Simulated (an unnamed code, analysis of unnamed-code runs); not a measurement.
# V_S (site 1) in Li9S3N (Pm-3m), charge +1, part 2 of 2

Wanted: the geometry of V_S (site 1) at charge +1 in Li9S3N (Pm-3m), and the states that it brings. We take a cell of 78 host atoms with 1 S taken out.

unnamed code; plane-wave PAW DFT, LDA; relaxation and single points of a defect supercell at fixed charge in a uniform background.

So far: Starting point; Relaxation, LDA.

## 3. Single point on the relaxed structure

Level of this step: plane-wave PAW DFT, LDA; single point of a charged defect supercell on the structure relaxed with LDA (unnamed code).

Defect states can disperse in a cell of this size, so the energy is taken again at a 2×2×2 shifted mesh, on the relaxed structure. This run also reports how far each state near the gap is spread, and the spin density at the nuclei.

The sampling is now a 2×2×2 shifted mesh.

The input, qp1_M1.point/input.yaml:

```yaml
crystal:
  checkpoint: "../qp1_M1.relax_smeared.run"
  host: checkpoint
total_charge: 1
basis:
  ecutwfc: 420
  xc_grid: 2
hamiltonian:
  xc: lda
kpoints:
  mp_grid: { grid: [2, 2, 2], shift: [0.5, 0.5, 0.5] }
magnetization:
  spin_polarized: true
  initial_magnetization: 1
  spin_locking: { lock_magnetization: hard }
scf:
  occupations: { method: fermi_dirac, width: 0.01 }
  max_iter: 80
output:
  forces: true
  eigenvalues: true
  charged_corrections:
    epsilon: 4.54
    static_epsilon: 11.18
    defect_position: [0.5, 0.5, 0.25]
  eigenstates: { localisation: true }
  populations: true
  efg: {}
  band_densities: [{ bands: [v1, v1] }, { bands: [c1, c1] }]
  write_density: true
  write_potential: true
  volumetric_format: npy
checkpoint:
  write: "../qp1_M1.point.run"
  compress: false
  write_wavefunctions: false
  write_every: 100000
```

Launch:

```sh
dft run input.yaml --threads 4 --pin off --max-ram 7536MiB --backend cpu --events-out ev --progress --plain --runs-dir out
```

Numbers of over 12 decimals in the logs are rounded to 6 here.

The program printed:

```text
[...]
crystal.checkpoint: the structure is that of <dir>, a `relax` run, at its step 8: its result, under lda at a charge of 1 e; 77 atoms read, 0 with a starting moment; no density is read with it (checkpoint.read); crystal.structure_sha256 for this input is
[...]
Crystal: 77 atoms, lattice volume = 927.642 Å³
Basis set: ecut = 420 eV, 18037 PW (Γ), exchange–correlation on 162×108×144 points (8 copies of the dense FFT grid, shifted against one another)
Bands: 224, of which v1, the nominal top of the filled ones, is band 147 counted from 1 (146 counted from 0)
Symmetry: 1 space group operations
[...]
k-points: 4 of 8 (time reversal used)
[...]
Starting moments: Σ|m| = 1 μB on 77 of 77 sites
[...]
SCF iter   1: F=—  HF=-28015.260134 eV  |F-HF|=—  |Δ(HF+E_count)|=         —  Δρ=2.34e-2 (↑2.19e-2 ↓2.34e-2)  dr2=4.27e1  dr2_m=3.52e-2  M=1.000 μB ∫|m|=1.002 μB  β_m=0.30  ethr=3.10e-3  ⟨swp⟩=6.0  Hψ=7640  notcnv=0  defer=464
[...]
SCF iter  10: F=-28002.833917 eV  HF=-28002.833917 eV  |F-HF|=2.20e-8  |Δ(HF+E_count)|=   2.16e-8  Δρ=8.79e-7 (↑8.79e-7 ↓8.21e-7)  dr2=3.95e-8  dr2_m=4.94e-11  M=1.000 μB ∫|m|=1.011 μB  ethr=3.41e-11  ⟨swp⟩=18.5  Hψ=14885  notcnv=0
SCF 1 converged in 10 iterations: F = -28002.833917 eV  dr2 = 3.95e-8
[...]
SCF converged after 10 iterations
[...]
Magnetization: 1.0000 μB (147.0000 up, 146.0000 down)
Absolute magnetization: 1.0112 μB (∫|ρ↑−ρ↓|, with the PAW one-centre terms)
[...]
Per-site moments (μB) at R_I (Å): [(0.000252744, 0.831551), (0.000218795, 0.828843), (0.0078912, 0.813348), [... 74 left out ...]
Free energy (F): -28002.833917 eV
[...]
Internal energy: -28002.833917 eV  (E = F + TS)
E sigma→0 (E₀):  -28002.833917 eV
Fermi energy:    5.006328 (↑ 5.682176, ↓ 4.419065) eV
[...]
--- Forces (eV/Å), atoms counted from 1 ---
  atom   1  Li    -0.00318045    -0.00252054    -0.09118639
  atom   2  Li    -0.00118556    -0.00413527    -0.09958484
  atom   3  Li    -0.02350413    -0.02532364    -0.14159441
  [... 1 atom left out ...]
  atom   5  Li     0.03806010    -0.01949810     0.02911148
  [... 2 atoms left out ...]
  atom   8  Li    -0.03798523     0.01958417    -0.03012497
  [... 2 atoms left out ...]
  atom  11  Li     0.02354974     0.02470042     0.14153841
  [... 3 atoms left out ...]
  atom  15  Li    -0.02413549    -0.02422930     0.14378099
  [... 1 atom left out ...]
  atom  17  Li    -0.03861188     0.01873683     0.02909819
  [... 2 atoms left out ...]
  atom  20  Li     0.01889300     0.04464418     0.00037395
  atom  21  Li    -0.01761128    -0.04334373     0.00040790
  [... 1 atom left out ...]
  atom  23  Li     0.02302417     0.02471467    -0.14383966
  [... 2 atoms left out ...]
  atom  26  Li     0.03861121    -0.01882157    -0.02930559
  [... 51 atoms left out ...]
  max |Σ_I F_I| component: 4.77e-6 eV/Å
--- PAW observables at the nuclei: V_zz in 10²¹ V/m², potentials from the cell's mean, atoms counted from 1 ---
  [... 4 lines on atoms farther from the defect left out ...]
  atom   3  Li V_zz =    -0.362646   η = 0.4343   by run symmetry: allowed
            electrostatic potential = -165.398643 V   contact ρ = 91.530920 e/Å³   contact ρ_s (e/Å³): all electrons +0.014170, valence +0.013367
  [... 2 lines on atoms farther from the defect left out ...]
  atom   5  Li V_zz =    -0.354240   η = 0.4382   by run symmetry: allowed
[...]
atom   8  Li V_zz =    -0.354255   η = 0.4384   by run symmetry: allowed
[...]
atom  11  Li V_zz =    -0.362815   η = 0.4342   by run symmetry: allowed
[...]
atom  15  Li V_zz =    -0.363310   η = 0.4349   by run symmetry: allowed
[...]
atom  17  Li V_zz =    -0.354092   η = 0.4368   by run symmetry: allowed
[...]
atom  20  Li V_zz =    +0.035656   η = 0.0562   by run symmetry: allowed
[...]
atom  21  Li V_zz =    +0.035862   η = 0.0522   by run symmetry: allowed
[...]
atom  23  Li V_zz =    -0.363116   η = 0.4349   by run symmetry: allowed
[...]
atom  26  Li V_zz =    -0.354096   η = 0.4367   by run symmetry: allowed
[...]
--- Charged-cell corrections in eV (Makov–Payne, q = +1.000 e, ε = 4.540 of the electrons, 11.180 with the ions) ---
[...]
E_corr1          = +0.438437  (monopole, q²α_M/2εL)
  F Makov-Payne    = n/a  (the rows are of the electrons' constant alone; dft place-levels tells what screens the charge)
[...]
--- Band table (eV; the first three rows and the last of 8) ---
[...]
[... further k-points left out ...]
--- Löwdin populations: 77 sites ---
  site symbol       q [e]    m [muB]
     0     Li      2.3550     0.0003
     1     Li      2.3604     0.0050
     2     Li      2.3826     0.0530
  [... 1 atom left out ...]
     4     Li      2.3844     0.0549
  [... 2 atoms left out ...]
     7     Li      2.3844     0.0548
  [... 2 atoms left out ...]
    10     Li      2.3825     0.0529
  [... 3 atoms left out ...]
    14     Li      2.3823     0.0525
  [... 1 atom left out ...]
    16     Li      2.3846     0.0551
  [... 2 atoms left out ...]
    19     Li      2.3847     0.0369
    20     Li      2.3847     0.0369
  [... 1 atom left out ...]
    22     Li      2.3824     0.0526
  [... 2 atoms left out ...]
    25     Li      2.3846     0.0551
  [... 51 atoms left out ...]
  spilling = 0.016923 (of n_electrons = 293.000000)
--- Band densities, each state counted as filled ---
  window                                       electrons  max residual (eV)  cut levels
  bands: [v1, v1]                    1.000000 + 1.000000             1.2e-4           0
  bands: [c1, c1]                    1.000000 + 1.000000             1.6e-4           0
```

Wall time 69 s (4 threads of Intel Xeon Platinum 8488C (Sapphire Rapids), shared host); peak memory 4.2 GiB; 4.2 min of CPU time.

In the SCF lines HF is the Harris–Foulkes energy and dr2 the Hartree energy of the density residual, in eV; the loop may stop once dr2 is under the threshold and the program's other checks hold. Hψ counts applications of the Hamiltonian.

Under LDA at a 2×2×2 shifted mesh the largest force component on this structure is 0.14 eV/Å, so it isn't at rest in these settings.

From eigenstates.tsv, first k-point; energies on the run's zero. The participation number counts the atoms that a state is spread over, of 77; bands count from 0.

| spin | band | energy (eV) | occupation | participation | largest share on | share |
| --- | --- | --- | --- | --- | --- | --- |
| down | 140 | 3.359 | 1.00 | 13.9 | N36 | 0.15 |
| down | 141 | 3.421 | 1.00 | 12.2 | N36 | 0.19 |
| down | 142 | 3.432 | 1.00 | 13.7 | N75 | 0.16 |
| down | 143 | 3.436 | 1.00 | 10.9 | N36 | 0.20 |
| down | 144 | 3.450 | 1.00 | 11.1 | N36 | 0.20 |
| down | 145 | 3.513 | 1.00 | 15.0 | N36 | 0.16 |
| down | 146 | 5.299 | 0.00 | 17.8 | Li5 | 0.08 |
| down | 147 | 6.920 | 0.00 | 70.4 | Li11 | 0.02 |
| down | 148 | 7.178 | 0.00 | 64.8 | Li4 | 0.02 |
| down | 149 | 7.239 | 0.00 | 56.1 | Li5 | 0.04 |
| down | 150 | 7.299 | 0.00 | 43.7 | Li20 | 0.06 |
| up | 141 | 3.414 | 1.00 | 12.5 | N36 | 0.18 |
| up | 142 | 3.423 | 1.00 | 12.8 | N75 | 0.17 |
| up | 143 | 3.430 | 1.00 | 10.7 | N36 | 0.20 |
| up | 144 | 3.442 | 1.00 | 10.4 | N36 | 0.21 |
| up | 145 | 3.507 | 1.00 | 14.6 | N36 | 0.17 |
| up | 146 | 4.705 | 1.00 | 18.7 | Li5 | 0.08 |
| up | 147 | 6.861 | 0.00 | 66.1 | Li3 | 0.04 |
| up | 148 | 7.031 | 0.00 | 23.0 | Li20 | 0.11 |
| up | 149 | 7.126 | 0.00 | 54.1 | Li23 | 0.05 |
| up | 150 | 7.159 | 0.00 | 49.3 | Li3 | 0.06 |
| up | 151 | 7.247 | 0.00 | 50.4 | Li17 | 0.05 |

Under LDA at the first k-point of a 2×2×2 shifted mesh, the highest filled state is spin up, spread over 19 of 77 atoms, and the lowest empty one, 0.59 eV above it, is spin down, spread over 18 of 77 atoms.

Valence electrons by atom (Löwdin), nearest atoms first, with the excess over far atoms of the same element, which can also hold differences between inequivalent host sites (the log counts sites from 0):

```csv
atom,distance from the centre (Å),electrons,excess
Li26,2.56,2.385,0.027
Li5,2.57,2.384,0.027
Li3,2.57,2.383,0.025
Li11,2.57,2.383,0.025
Li23,2.57,2.382,0.024
Li15,2.57,2.382,0.024
Li17,2.57,2.385,0.027
Li8,2.57,2.384,0.026
```

The atoms' spheres hold 0.20 of the 1 μB, none over 0.02 μB.

Contact couplings A = (2/3) μ0 ge μB gN μN ρs / (2S h), for each element's most abundant magnetic isotope:

```
atom  isotope  distance from the centre (Å)  contact spin density (e/Å³)  A (MHz)
Li21      7Li                          2.86                       0.0313      8.1
Li20      7Li                          2.87                       0.0313      8.1
 S32      33S                          3.79                        0.120      6.1
Li26      7Li                          2.56                       0.0226      5.8
Li17      7Li                          2.57                       0.0226      5.8
 Li5      7Li                          2.57                       0.0224      5.8
 Li8      7Li                          2.57                       0.0224      5.8
 Li3      7Li                          2.57                       0.0142      3.6
Li11      7Li                          2.57                       0.0141      3.6
Li23      7Li                          2.57                       0.0140      3.6
```

Spin density in the ac plane at fractional y = 0.500, through the centre, with atoms of Li and S within 0.45 Å of it.

Ten even steps from '0' (-0.01 × 1e-2 e/Å³) to '9' (3.22 × 1e-2 e/Å³), each cell a mean:
```
0000000000000000000000000000000000
0000000000000000000000000000000000
0000000000000000000000000000000000
0000000000000000000000000000000000
0000000000000000000000000000000000
0000000000000000000000000000000000
0000000000000000000000000000000000
0000000000000000000000000000000000
0000000000000000000000000000000000
0000000000000000000000000000000000
0000000000000000000000000000000000
0000000000000000000000000000000000
0000000000000000110000000000000000
0000000000000112222210000000000000
0000000000001244454432000000000000
0000000000012467777653200000000000
0000000000013578999864210000000000
0000000000023579999875310000000000
0000000000013579999864210000000000
0000000000013578888764200000000000
0000000000002456666543100000000000
0000000000000123333321000000000000
0000000000000011111100000000000000
0000000000000000000000000000000000
```
Columns run along a (12.0 Å), rows up along c (10.7 Å). Atoms in or near the plane, at fractional coordinates: Li at (0.67, 0.40), Li at (0.33, 0.10), Li at (0.67, 0.10), Li at (0.00, 0.25), Li at (0.33, 0.40), S at (0.00, 0.00), Li at (0.67, 0.89), Li at (0.33, 0.61), Li at (0.67, 0.61), Li at (0.00, 0.75), Li at (0.33, 0.89), S at (0.00, 0.50), S at (0.50, 0.75).

Electrostatic potential energy in the ac plane at fractional y = 0.500, through the centre, with atoms of Li and S within 0.45 Å of it. With pseudopotentials it is smooth inside the atoms' cores, unlike the true potential.

Ten even steps from '0' (-28 eV) to '9' (8 eV), each cell a mean:
```
0058999999998999999999899999999720
3589888899755799999986468998889974
8999877888522689999984237887688999
8999888899755788878986568998889998
4689999999999984102789899999999975
0279999999999971000389999999999851
1479999999999972000589999999999862
7889988999888887435888789999899987
9999877898633689999985348988789999
7899877898633689999984247988789987
0279988999877899999998779999889851
1048999999999999999999999999999710
0058999999988999999999889999999720
3589888898645799999986447998889874
8999877888533799999985237887678999
8999888899867899999998678998889998
4689999999999999999999999999999875
0279999999999999999999999999999851
1479999999999999999999999999999862
7889988999988999999998889999899987
9999877888645899999986457888788999
7899877888523799999985237888788987
0269988999766899999997668999889851
1048999999999999999999999999999710
```
Columns run along a (12.0 Å; values clipped at the 3rd and 97th percentile), rows up along c (10.7 Å). Atoms in or near the plane, at fractional coordinates: Li at (0.67, 0.40), Li at (0.33, 0.10), Li at (0.67, 0.10), Li at (0.00, 0.25), Li at (0.33, 0.40), S at (0.00, 0.00), Li at (0.67, 0.89), Li at (0.33, 0.61), Li at (0.67, 0.61), Li at (0.00, 0.75), Li at (0.33, 0.89), S at (0.00, 0.50), S at (0.50, 0.75).

Valence density in the ac plane at fractional y = 0.500, through the centre, with atoms of Li and S within 0.45 Å of it. It is the smooth field of the valence electrons, not physical close to the nuclei.

Ten steps, logarithmic in the rise over the least value, from '0' (0.0 e/Å³) to '9' (6.4 e/Å³), each cell a mean:
```
5653210122222100000011222211012455
5542111112254200000013542111112345
3321112111377311222115762111211223
1111112211144223444323431112211111
5311122221101245665431111223221114
9721223322101246546532111233321148
8611223322101246556532111233321137
2111122221111234555421111122211112
2211112111266222333224651111211112
4432111111366311111115762111111234
6543111112233100000012332211112456
3654210122322100000011222211013465
5653210122222100000011222211012455
5542111112354100000003552111112345
3321111111465100000003662111211223
1111112211121000000001221112211111
5311122221100000000000001223221114
9721223332100000000000001233321148
8611123322100000000000001233321137
2111122221100000000000011222211112
2211112111244100000002441111211122
4432111111476200000004762111111234
6543111112343100000002442211112456
3654210122322100000011222211013465
```
Columns run along a (12.0 Å), rows up along c (10.7 Å). Atoms in or near the plane, at fractional coordinates: Li at (0.67, 0.40), Li at (0.33, 0.10), Li at (0.67, 0.10), Li at (0.00, 0.25), Li at (0.33, 0.40), S at (0.00, 0.00), Li at (0.67, 0.89), Li at (0.33, 0.61), Li at (0.67, 0.61), Li at (0.00, 0.75), Li at (0.33, 0.89), S at (0.00, 0.50), S at (0.50, 0.75).

## 4. Outcome

| Item | Value |
| --- | --- |
| charge | +1 |
| total moment | 1.00 μB, locked in the input |
| energy gained in the first finished relaxation of this state as set up | 1.83 eV, from the randomly displaced start |
| largest displacement from the ideal sites | 0.19 Å |
| atoms nearest to the centre | Li 2.56, Li 2.57, Li 2.57, Li 2.57, Li 2.57, Li 2.57, Li 2.57, Li 2.57 Å |
| highest filled state at the first k-point | spin up, spread over 19 of 77 atoms |
| lowest empty state at the first k-point | 0.59 eV above it, spin down, spread over 18 of 77 atoms |
| largest contact hyperfine coupling | 8.1 MHz (7Li, Li21) |

At charge +1 the cell relaxes by 1.83 eV from its start (a figure that depends in part on that start) in its first finished relaxation; after the last one (LDA) atoms stand up to 0.19 Å from the ideal sites; at the first k-point the highest filled state is spread over 19 of 77 atoms and the lowest empty one lies 0.59 eV above it. place-levels (LDA) holds charge +1 at 1 μB. The energy fell by 1.835 eV from the randomly displaced start; against the sites as typed, Li20 ends farthest off, by 0.19 Å, once the mean shift is taken out. Against a neutral run at the same places, place-levels reads the difference in charge as narrow (1.21 Å where it is widest against the cell, wide from 1.25 Å); the carrier so read can be that of either run. Limits: the images are only 7.6 Å apart; LDA makes the gap too small and tends to spread out bound carriers; force components of up to 0.14 eV/Å remain in a run at the final settings.

[Logs are printed without paths, hosts, clocks, repeated set-up lines and the standing remarks that a program may print on its own settings, such as how far it seeks lower states.]

[Hosts, paths, dates, database ids (printed as entryN), source tags and the programs' standing remarks are cut or masked in the printed files.]

[A defect's name tells the site on which it was built; relaxed atoms can leave that site.]

[For some hosts the program warned that the k-mesh of the response run may be too coarse for force constants and the static dielectric constant; such warnings are not shown here.]
